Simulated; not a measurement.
# V_Ga in Ga2O3 (R-3c), charge −1, part 2 of 2

One charge state (−1) of a vacancy in Ga2O3 (R-3c), run in a cell of 80 host atoms with 1 Ga taken out.

Plane-wave PAW DFT, PBEsol; relaxation and single points of a defect supercell at fixed charge in a uniform background.

So far: Starting point; Relaxation, PBEsol.

## Step 3: Single point on the relaxed structure

Level of this step: plane-wave PAW DFT, PBEsol; single point of a charged defect supercell on the structure relaxed with PBEsol; PAW set soft_1.

Defect states can disperse in a cell of this size, so the energy is taken again at a 2×2×2 shifted mesh, on the relaxed structure. This run also reports how far each state near the gap is spread, and the spin density at the nuclei.

The sampling is now a 2×2×2 shifted mesh.

qm1_M2.point/input.yaml

```yaml
crystal:
  checkpoint: "../qm1_M2.relax.run"
  host: checkpoint
total_charge: -1
basis:
  ecutwfc: 420
  xc_grid: 2
hamiltonian:
  xc: pbesol
  pseudopotentials: { kind: paw, paw: { folder: soft_1 }, xc_functional: pbe }
kpoints:
  mp_grid: { grid: [2, 2, 2], shift: [0.5, 0.5, 0.5] }
magnetization:
  spin_polarized: true
  initial_magnetization: 2
  spin_locking: { lock_magnetization: hard }
scf:
  occupations: { method: fermi_dirac, width: 0.01 }
  max_iter: 60
output:
  forces: true
  eigenvalues: true
  charged_corrections:
    epsilon: [4.48, 4.48, 4.34]
    static_epsilon: [13.08, 13.08, 18.82]
    defect_position: [0.572138, 0.572138, 0.572138]
  eigenstates: { localisation: true }
  populations: true
  efg: {}
  band_densities: [{ bands: [v1, v1] }, { bands: [c1, c1] }]
  write_density: true
  write_potential: true
  volumetric_format: npy
checkpoint:
  read: "../qm1_M2.relax.run"
  write: "../qm1_M2.point.run"
  compress: false
  write_wavefunctions: false
  write_every: 100000
```

On the command line:

```sh
dft run input.yaml --threads 8 --pin off --max-ram 15073MiB --backend cpu --events-out ev --progress --plain --runs-dir out
```

Numbers of over 12 decimals in the logs are rounded to 6 here.

What it wrote:

```text
[...]
crystal.checkpoint: the structure is that of <dir>, a `relax` run, at its step 8: its result, under pbesol at a charge of -1 e; 79 atoms read, 0 with a starting moment; crystal.structure_sha256 for this input is
[...]
Crystal: 79 atoms, lattice volume = 776.784 Å³
Basis set: ecut = 420 eV, 15215 PW (Γ), exchange–correlation on 144×144×144 points (8 copies of the dense FFT grid, shifted against one another)
Bands: 426, of which v1, the nominal top of the filled ones, is band 346 counted from 1 (345 counted from 0)
Symmetry: 1 space group operations
[...]
k-points: 4 of 8 (time reversal used)
[...]
Stability of the state it starts from, as read at its close in the collinear treatment: not read negative (Ritz values of 1 − χ₀K, real part plus size of imaginary part, from 1.0 to 1.0, by its mixing steps under no symmetry); [...]
Starting moments: Σ|m| = 2 μB on 79 of 79 sites; this step starts from the density that it was given
[...]
iter 1 solved again at ethr=3.22e-5 eV; its pass at ethr=3.10e-3 eV (dr2=2.23e-1 eV) is discarded
[...]
SCF iter  14: F=-142972.859089 eV  HF=-142972.859089 eV  |F-HF|=1.22e-9  |Δ(HF+E_count)|=   5.38e-9  Δρ=6.23e-7 (↑2.48e-7 ↓6.23e-7)  dr2=6.23e-9  dr2_m=6.12e-10  M=2.000 μB ∫|m|=2.208 μB  ethr=1.08e-11  ⟨swp⟩=6.6  Hψ=16563  notcnv=0
SCF 1 converged in 14 iterations: F = -142972.859089 eV  dr2 = 6.23e-9
[...]
SCF converged after 14 iterations
[...]
Magnetization: 2.0000 μB (347.0000 up, 345.0000 down)
Absolute magnetization: 2.2057 μB (∫|ρ↑−ρ↓|, with the PAW one-centre terms)
[...]
Per-site moments (μB) at R_I (Å): [(-5.876679724186555e-6, 0.795651), (9.913133742198336e-5, 0.795149), (2.6610465385773248e-5, 0.792570), [... 76 left out ...]
Free energy (F): -142972.859089 eV
[...]
Internal energy: -142972.858279 eV  (E = F + TS)
E sigma→0 (E₀):  -142972.858684 eV
Entropy (-TS):   -0.000810 eV (-0.010 meV/atom)
Fermi energy:    8.827649 (↑ 10.238456, ↓ 8.827649) eV
[...]
--- Forces (eV/Å), atoms counted from 1 ---
  atom   1  Ga     0.00280402    -0.00356823     0.01540216
  atom   2  Ga     0.00184647     0.00057309     0.01030859
  [... 8 atoms left out ...]
  atom  11  Ga     0.05322275    -0.01484020    -0.10805146
  [... 9 atoms left out ...]
  atom  21  Ga    -0.03963886    -0.04097270    -0.11244118
  [... 13 atoms left out ...]
  atom  35  O     -0.00014044     0.02294487     0.01187609
  [... 3 atoms left out ...]
  atom  39  O      0.03099397     0.01938324    -0.02916493
  [... 1 atom left out ...]
  atom  41  Ga    -0.01609403     0.04613291    -0.10277983
  [... 15 atoms left out ...]
  atom  57  O     -0.02219382    -0.01126416     0.01142638
  [... 2 atoms left out ...]
  atom  60  O     -0.03696452     0.01830336    -0.02633453
  [... 5 atoms left out ...]
  atom  66  O      0.02188051    -0.01048315     0.00744319
  [... 1 atom left out ...]
  atom  68  O      0.00300599    -0.03478032    -0.02730552
  [... 4 atoms left out ...]
  atom  73  Ga     0.00119321     0.00289687     0.02001616
  [... 6 atoms left out ...]
  max |Σ_I F_I| component: 2.08e-5 eV/Å
--- PAW observables at the nuclei: V_zz in 10²¹ V/m², potentials from the cell's mean, atoms counted from 1 ---
  [... 20 lines on atoms farther from the defect left out ...]
  atom  11  Ga V_zz =    -2.701956   η = 0.8532   by run symmetry: allowed
            electrostatic potential = -4134.336072 V   contact ρ = 191120.466125 e/Å³   contact ρ_s (e/Å³): all electrons -0.331190, valence -0.325633
  [... 18 lines on atoms farther from the defect left out ...]
  atom  21  Ga V_zz =    -2.701416   η = 0.8528   by run symmetry: allowed
[...]
atom  35  O  V_zz =    -5.218037   η = 0.5675   by run symmetry: allowed
[...]
atom  39  O  V_zz =    -6.593263   η = 0.6379   by run symmetry: allowed
[...]
atom  41  Ga V_zz =    -2.690517   η = 0.8610   by run symmetry: allowed
[...]
atom  57  O  V_zz =    -5.217082   η = 0.5664   by run symmetry: allowed
[...]
atom  60  O  V_zz =    -6.567977   η = 0.6416   by run symmetry: allowed
[...]
atom  66  O  V_zz =    -5.202877   η = 0.5617   by run symmetry: allowed
[...]
atom  68  O  V_zz =    -6.590815   η = 0.6382   by run symmetry: allowed
[...]
atom  73  Ga V_zz =    +1.015387   η = 0.0205   by run symmetry: allowed
[...]
F Makov-Payne    = n/a  (the rows are of the electrons' constant alone; dft place-levels tells what screens the charge)
[...]
--- Band table (eV; the first three rows and the last of 8) ---
[...]
[... further k-points left out ...]
--- Löwdin populations: 79 sites ---
  site symbol       q [e]    m [muB]
     0     Ga     11.9816    -0.0016
     1     Ga     11.9880    -0.0008
  [... 8 atoms left out ...]
    10     Ga     11.9750    -0.0103
  [... 9 atoms left out ...]
    20     Ga     11.9750    -0.0103
  [... 13 atoms left out ...]
    34      O      6.5341     0.3763
  [... 3 atoms left out ...]
    38      O      6.6324     0.0987
  [... 1 atom left out ...]
    40     Ga     11.9750    -0.0103
  [... 15 atoms left out ...]
    56      O      6.5342     0.3761
  [... 2 atoms left out ...]
    59      O      6.6322     0.0995
  [... 5 atoms left out ...]
    65      O      6.5345     0.3752
  [... 1 atom left out ...]
    67      O      6.6324     0.0987
  [... 4 atoms left out ...]
    72     Ga     11.9807    -0.0055
  [... 6 atoms left out ...]
  spilling = 0.002555 (of n_electrons = 692.000000)
--- Band densities, each state counted as filled ---
  window                                       electrons  max residual (eV)  cut levels
  bands: [v1, v1]                    1.000000 + 1.000000             4.0e-5           0
  bands: [c1, c1]                    1.000000 + 1.000000             4.1e-5           0
```

Wall time 4.3 min (8 threads of Arm Neoverse V1, shared host); peak memory 10 GiB.

Reading the cycles: dr2 is the Hartree energy of the density residual (eV), the measure of convergence; HF is the Harris–Foulkes estimate of the energy, which meets the free energy F at convergence.

Under PBEsol at a 2×2×2 shifted mesh the largest force component on this structure is 0.11 eV/Å, so it isn't at rest in these settings.

From eigenstates.tsv, first k-point; energies on the run's zero. The participation number counts the atoms that a state is spread over, of 79; bands count from 0.

| spin | band | energy (eV) | occupation | participation | largest share on | share |
| --- | --- | --- | --- | --- | --- | --- |
| down | 339 | 8.427 | 1.00 | 37.6 | O76 | 0.06 |
| down | 340 | 8.472 | 1.00 | 36.3 | O76 | 0.05 |
| down | 341 | 8.490 | 1.00 | 23.8 | O66 | 0.10 |
| down | 342 | 8.712 | 1.00 | 15.0 | O39 | 0.13 |
| down | 343 | 8.719 | 1.00 | 11.8 | O68 | 0.16 |
| down | 344 | 8.730 | 1.00 | 8.7 | O60 | 0.20 |
| down | 345 | 8.963 | 0.00 | 7.6 | O66 | 0.20 |
| down | 346 | 8.988 | 0.00 | 9.5 | O35 | 0.17 |
| down | 347 | 11.880 | 0.00 | 78.1 | Ga3 | 0.02 |
| down | 348 | 13.679 | 0.00 | 78.0 | Ga2 | 0.02 |
| down | 349 | 14.759 | 0.00 | 65.3 | Ga14 | 0.03 |
| up | 341 | 8.387 | 1.00 | 37.3 | O75 | 0.05 |
| up | 342 | 8.396 | 1.00 | 31.5 | O76 | 0.08 |
| up | 343 | 8.424 | 1.00 | 33.9 | O76 | 0.07 |
| up | 344 | 8.512 | 1.00 | 21.4 | O60 | 0.10 |
| up | 345 | 8.577 | 1.00 | 10.1 | O60 | 0.17 |
| up | 346 | 8.617 | 1.00 | 10.6 | O39 | 0.17 |
| up | 347 | 11.853 | 0.00 | 78.0 | Ga3 | 0.02 |
| up | 348 | 13.653 | 0.00 | 78.1 | Ga2 | 0.02 |
| up | 349 | 14.741 | 0.00 | 66.3 | Ga14 | 0.03 |
| up | 350 | 14.744 | 0.00 | 65.9 | Ga44 | 0.03 |
| up | 351 | 14.758 | 0.00 | 46.1 | Ga3 | 0.07 |

Under PBEsol at the first k-point of a 2×2×2 shifted mesh, the highest filled state is spin down, spread over 9 of 79 atoms, and the lowest empty one, 0.23 eV above it, is spin down, spread over 8 of 79 atoms.

Valence electrons by atom (Löwdin), nearest atoms first, with the excess over far atoms of the same element, which can also hold differences between inequivalent host sites (the log counts sites from 0):

| atom | distance from the centre (Å) | electrons | excess |
| --- | --- | --- | --- |
| O35 | 2.09 | 6.534 | -0.115 |
| O66 | 2.10 | 6.535 | -0.115 |
| O57 | 2.11 | 6.534 | -0.115 |
| O68 | 2.20 | 6.632 | -0.017 |
| O39 | 2.21 | 6.632 | -0.017 |
| O60 | 2.21 | 6.632 | -0.017 |
| Ga73 | 2.65 | 11.981 | -0.008 |
| Ga21 | 2.82 | 11.975 | -0.014 |

The largest moments in the atoms' spheres: O35 0.31, O57 0.31, O66 0.31, O5 0.11, O6 0.11, O7 0.11 μB.

Contact couplings A = (2/3) μ0 ge μB gN μN ρs / (2S h), for each element's most abundant magnetic isotope:

| atom | isotope | distance from the centre (Å) | contact spin density (e/Å³) | A (MHz) |
| --- | --- | --- | --- | --- |
| Ga4 | 69Ga | 6.01 | -0.635 | -50.6 |
| Ga22 | 69Ga | 3.66 | -0.379 | -30.2 |
| Ga12 | 69Ga | 3.66 | -0.379 | -30.2 |
| Ga42 | 69Ga | 3.66 | -0.379 | -30.2 |
| Ga41 | 69Ga | 2.84 | -0.331 | -26.4 |
| Ga11 | 69Ga | 2.83 | -0.331 | -26.4 |
| Ga21 | 69Ga | 2.82 | -0.331 | -26.4 |
| Ga34 | 69Ga | 3.32 | -0.319 | -25.4 |
| Ga54 | 69Ga | 3.33 | -0.319 | -25.4 |
| Ga64 | 69Ga | 3.32 | -0.319 | -25.4 |

Spin density in the ac plane at fractional y = 0.572, through the centre, with atoms of Ga and O within 0.45 Å of it.

Ten even steps from '0' (0.00 e/Å³) to '9' (0.17 e/Å³), each cell a mean:
```
000000000000000000000000000000
000000000000000000000000000000
000000000000000000000000000000
000000000000001100000000000000
000000000000000000000000000000
000000000000001000000000000000
000000000000000000000000000000
000000000000000000000000000000
000000000000000000000000000000
000000000000000000000000000000
000000000000000000000000000000
000000000000000000000000000000
000000000000000000000000000000
000000000000000000123100000000
000000000000000000139810000000
000000000000000000015620000000
000000000000000000000023100000
000000000000000000000012100000
000000000000000000000000000000
000000000000000000000000000000
000000000000000000000000000000
000000000000000000000000000000
000000000000000000000000000000
000000000000000000000000000000
```
Columns run along a (10.7 Å), rows up along c (10.7 Å). Atoms in or near the plane, at fractional coordinates: Ga at (0.07, 0.07), O at (0.22, 0.38), O at (0.48, 0.28), Ga at (0.07, 0.57), O at (0.22, 0.88), Ga at (0.58, 0.07), O at (0.74, 0.36), O at (0.98, 0.28), O at (0.73, 0.87), O at (0.97, 0.78).

Electrostatic potential energy in the ac plane at fractional y = 0.572, through the centre, with atoms of Ga and O within 0.45 Å of it. With pseudopotentials it is smooth inside the atoms' cores, unlike the true potential.

Values in eV, 13 rows by 16 columns, each cell a mean:
```
 13   8   3   8  12  11  13  14  13   8   3   8  12  12  13  14
 13  14  -2 -16   6  10   8   4  13  14  -1 -16   6  11   9   6
-10  11   7  -5   4  13  11  -6  -7  11   7  -3   4  13  11 -10
  2  10   7   0   5  13  15  15  12  12   4   0   7  13  13   9
  9   8   9   7   6  12  15  16  17  16  12   5   5  12  13   4
 14  22   7  10  11  14  15  16  17  17  16  14  12  13  14   8
  9   8   4   9  12  13  14  16  16  17  16  16  13  13  14  14
 14  13   0  -2  11  10  11  13  15  16  12   7  12  10  10  13
  3  13   5 -16   1  12   9  -8   3  13   8 -16  -2  12   9  -8
-11  10   5   1   7  13  13   1 -11  10   6   1   4  13  13   1
  4   7   9   2   3  11  13   7   4   8   9   2   4  12  13   7
 17  17   6   9   9  12  13   5  16  16   6  10  10  13  13   5
  7  17   9   8  12  14  15  12   7  18   9   8  12  14  14  12
```
Columns run along a (10.7 Å; values clipped at the 3rd and 97th percentile), rows up along c (10.7 Å). Atoms in or near the plane, at fractional coordinates: Ga at (0.07, 0.07), O at (0.22, 0.38), O at (0.48, 0.28), Ga at (0.07, 0.57), O at (0.22, 0.88), Ga at (0.58, 0.07), O at (0.74, 0.36), O at (0.98, 0.28), O at (0.73, 0.87), O at (0.97, 0.78).

Valence density in the ac plane at fractional y = 0.572, through the centre, with atoms of Ga and O within 0.45 Å of it. It is the smooth field of the valence electrons, not physical close to the nuclei.

Ten steps, logarithmic in the rise over the least value, from '0' (0 e/Å³) to '9' (29 e/Å³), each cell a mean:
```
001222100000000001222100000000
000133210001100000133210000000
100135531001222100135531001121
310124553101234310124553101234
531112343100134431112343100135
442111222100013332111222100023
222111111000001111112211000001
121111111000000000011221000001
454211221100000000001221100011
599621222100000000000122100011
279841122100000000000011100001
125531111100000000000000000000
001221100000000000000000000000
000133210000000000012110000000
100135531001121100023431001121
310124553101234310013553101234
531112343100135531012443200235
442111222100023442111222100024
222111211000001222111111100001
221111211000001121111111000001
454211221100011354211221000001
489621222100001489621222100001
279841122100001279841112100001
024531111100000125641111100000
```
Columns run along a (10.7 Å), rows up along c (10.7 Å). Atoms in or near the plane, at fractional coordinates: Ga at (0.07, 0.07), O at (0.22, 0.38), O at (0.48, 0.28), Ga at (0.07, 0.57), O at (0.22, 0.88), Ga at (0.58, 0.07), O at (0.74, 0.36), O at (0.98, 0.28), O at (0.73, 0.87), O at (0.97, 0.78).

From the caveats of place-levels on the PBEsol run of this state at a 2×2×2 shifted mesh, each cut to its opening words:

- charge −1 (2 μB): it parts from the run at its places by a charge that spreads by about 1.8 Å along one vector (1.4 Å or more is wide), by the spins about the atoms, where the [...]
- charge −1 (2 μB): its displacements don't fall off away from the defect: farther atoms stand 0.02 Å off the host's places

## Step 4: Results

```
charge                                                                 : −1
total moment                                                           : 2.00 μB, locked in the input
energy gained in the first finished relaxation of this state as set up : 2.90 eV, from the randomly displaced start
largest displacement from the ideal sites                              : 0.20 Å
atoms nearest to the centre                                            : O 2.09, O 2.10, O 2.11, O 2.20, O 2.21, O 2.21 Å
correction by place-levels, image charge and alignment (PBEsol)        : 0.54 eV
highest filled state at the first k-point                              : spin down, spread over 9 of 79 atoms
lowest empty state at the first k-point                                : 0.23 eV above it, spin down, spread over 8 of 79 atoms
largest moment in an atom's sphere                                     : 0.31 μB on O35; 2 others come within a tenth of that
largest contact hyperfine coupling                                     : -51 MHz (69Ga, Ga4)
```

**Reading.** At charge −1 the cell relaxes by 2.90 eV from its start (a figure that depends in part on that start) in its first finished relaxation; after the last one (PBEsol) atoms stand up to 0.20 Å from the ideal sites; at the first k-point the highest filled state is spread over 9 of 79 atoms and the lowest empty one lies 0.23 eV above it. place-levels (PBEsol) holds charge −1 at 2 μB (lowest) and 0 μB (0.20 eV over the lowest), and puts (0/−1) at 0.32 eV and (−1/−2) at 0.73 eV above the valence top, with a gap of 2.70 eV. The energy fell by 2.899 eV from the randomly displaced start; against the sites as typed, Ga73 ends farthest off, by 0.20 Å, once the mean shift is taken out. Against a neutral run at the same places, place-levels reads the difference in charge as wide (1.81 Å where it is widest against the cell, wide from 1.43 Å); the carrier so read can be that of either run. What this leaves open: PBEsol makes the gap too small and tends to spread out bound carriers; force components of up to 0.11 eV/Å remain in a run at the final settings.

[Logs are printed without paths, hosts, clocks, repeated set-up lines and the standing remarks that a program may print on its own settings, such as how far it seeks lower states.]

[Hosts, paths, dates, database ids (printed as entryN), source tags and the programs' standing remarks are cut or masked in the printed files.]

[A defect's name tells the site on which it was built; relaxed atoms can leave that site.]

[For some hosts the program warned that the k-mesh of the response run may be too coarse for force constants and the static dielectric constant; such warnings are not shown here.]
